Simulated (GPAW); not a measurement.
Consider LiPd (P-6m2).

```cif
data_structure
_symmetry_space_group_name_H-M 'P 1'
_symmetry_Int_Tables_number 1
_cell_length_a 2.7673
_cell_length_b 2.7673
_cell_length_c 4.1306
_cell_angle_alpha 90.000
_cell_angle_beta 90.000
_cell_angle_gamma 120.000
_cell_volume 27.39
loop_
_atom_site_label
_atom_site_type_symbol
_atom_site_fract_x
_atom_site_fract_y
_atom_site_fract_z
_atom_site_occupancy
Pd1 Pd 0.33333 0.66667 0.50000 1
Li2 Li 0.00000 0.00000 0.00000 1
```

Absorber: atom 1, with 6 Li at 2.61 Å and 6 Pd at 2.77 Å (anticuboctahedral, as in hcp, site symmetry -6m2). Method: GPAW, LDA, excited-electron core hole (neutral cell), 16-atom cell with 6.3 Å between holes, 3×3×3 k points, dipole transitions, Gaussian full width 2.25 eV up to 4 eV, rising linearly to 3.5 eV at 25 eV.

Where do the maxima of the Pd L₃ edge fall?

Main maxima up to 30 eV above the zero (height): 1.6 eV (0.92), 7.4 eV (1.20), 11.4 eV (1.43) and 27.0 eV (1.15). At an L edge the dipole rule selects empty d (and weakly s) states on the absorber. 

The Pd L₃ spectrum (energy from the lowest empty level; intensity scaled to a mean of 1 over the first 20 eV; polarised curves are means over the symmetry-equivalent atoms):

| E (eV) | isotropic | ε ⊥ c | ε ∥ c |
| --- | --- | --- | --- |
| -2.0 | 0.03 | 0.03 | 0.02 |
| -1.5 | 0.08 | 0.08 | 0.07 |
| -1.0 | 0.18 | 0.20 | 0.16 |
| -0.5 | 0.36 | 0.38 | 0.31 |
| 0.0 | 0.57 | 0.60 | 0.50 |
| 0.5 | 0.76 | 0.79 | 0.69 |
| 1.0 | 0.88 | 0.90 | 0.83 |
| 1.5 | 0.91 | 0.91 | 0.91 |
| 2.0 | 0.91 | 0.88 | 0.96 |
| 2.5 | 0.89 | 0.84 | 0.99 |
| 3.0 | 0.86 | 0.79 | 1.01 |
| 3.5 | 0.80 | 0.72 | 0.97 |
| 4.0 | 0.71 | 0.63 | 0.88 |
| 4.5 | 0.64 | 0.57 | 0.78 |
| 5.0 | 0.64 | 0.59 | 0.75 |
| 5.5 | 0.75 | 0.71 | 0.84 |
| 6.0 | 0.92 | 0.87 | 1.01 |
| 6.5 | 1.08 | 1.02 | 1.20 |
| 7.0 | 1.18 | 1.09 | 1.34 |
| 7.5 | 1.20 | 1.10 | 1.40 |
| 8.0 | 1.18 | 1.07 | 1.38 |
| 8.5 | 1.12 | 1.03 | 1.31 |
| 9.0 | 1.09 | 1.01 | 1.24 |
| 9.5 | 1.11 | 1.05 | 1.22 |
| 10.0 | 1.19 | 1.15 | 1.27 |
| 10.5 | 1.31 | 1.28 | 1.38 |
| 11.0 | 1.41 | 1.38 | 1.47 |
| 11.5 | 1.42 | 1.39 | 1.49 |
| 12.0 | 1.36 | 1.33 | 1.43 |
| 12.5 | 1.26 | 1.23 | 1.30 |
| 13.0 | 1.15 | 1.14 | 1.17 |
| 13.5 | 1.07 | 1.07 | 1.05 |
| 14.0 | 1.02 | 1.04 | 0.97 |
| 14.5 | 1.00 | 1.04 | 0.92 |
| 15.0 | 1.00 | 1.06 | 0.88 |
| 15.5 | 1.01 | 1.09 | 0.85 |
| 16.0 | 1.01 | 1.11 | 0.81 |
| 16.5 | 1.00 | 1.12 | 0.77 |
| 17.0 | 0.98 | 1.11 | 0.73 |
| 17.5 | 0.96 | 1.08 | 0.71 |
| 18.0 | 0.92 | 1.03 | 0.71 |
| 18.5 | 0.87 | 0.95 | 0.72 |
| 19.0 | 0.82 | 0.87 | 0.74 |
| 19.5 | 0.79 | 0.80 | 0.78 |
| 20.0 | 0.78 | 0.76 | 0.82 |
| 20.5 | 0.80 | 0.76 | 0.86 |
| 21.0 | 0.82 | 0.78 | 0.89 |
| 21.5 | 0.84 | 0.81 | 0.90 |
| 22.0 | 0.85 | 0.83 | 0.89 |
| 22.5 | 0.85 | 0.84 | 0.88 |
| 23.0 | 0.86 | 0.85 | 0.88 |
| 23.5 | 0.88 | 0.87 | 0.90 |
| 24.0 | 0.92 | 0.91 | 0.94 |
| 24.5 | 0.98 | 0.96 | 1.00 |
| 25.0 | 1.03 | 1.02 | 1.06 |
| 25.5 | 1.08 | 1.07 | 1.11 |
| 26.0 | 1.12 | 1.11 | 1.14 |
| 26.5 | 1.14 | 1.13 | 1.15 |
| 27.0 | 1.15 | 1.14 | 1.15 |
| 27.5 | 1.14 | 1.14 | 1.14 |
| 28.0 | 1.13 | 1.14 | 1.12 |
| 28.5 | 1.12 | 1.12 | 1.11 |
| 29.0 | 1.11 | 1.12 | 1.11 |
| 29.5 | 1.12 | 1.12 | 1.13 |
| 30.0 | 1.15 | 1.14 | 1.17 |
| 30.5 | 1.19 | 1.17 | 1.23 |
| 31.0 | 1.23 | 1.20 | 1.30 |
| 31.5 | 1.26 | 1.22 | 1.34 |
| 32.0 | 1.27 | 1.22 | 1.37 |

Only the L₃ part is meant: spin–orbit coupling of the core level isn't computed and the L₂ copy isn't added. The script folds with a Gaussian, whereas the core hole's own line is a Lorentzian, so the onset is too steep and the first peak too high. The holes are only 6.3 Å apart, so the shape is probably not converged with cell size; no larger cell was run here. The mesh is coarse (0.38 Å⁻¹ between points), so small maxima may be mesh ripples. The structure is a published determination, not relaxed.

Wall times of the underlying runs (GPAW, LDA, LiPd, cutoff 500 eV), all on 2 MPI ranks of Arm Neoverse V1, shared host:

| run | atoms | k-mesh | spectrum's k-mesh | empty bands | core hole | wall time |
| --- | --- | --- | --- | --- | --- | --- |
| SCF | 2 | 10×10×6 | – | – | – | 13 s |
| core-level spectrum | 16 | 3×3×3 | 3×3×3 | 173 | XCH | 6.2 min |

[Banner, clock and machine lines of the logs are left out without a mark of their own.]

[Logs are printed without paths, hosts, clocks, repeated set-up lines and the standing remarks that a program may print on its own settings, such as how far it seeks lower states.]

[Hosts, paths, dates, database ids (printed as entryN), source tags and the programs' standing remarks are cut or masked in the printed files.]

[Lists of maxima count a maximum above −3 eV only where it reaches 4 % of the highest in the window and stands out from its surroundings by 2 % of it (1.5 % where it reaches 55 %); shoulders and weaker maxima are passed over, and of the rest the first, up to two pre-edge ones and the few strongest are named.]
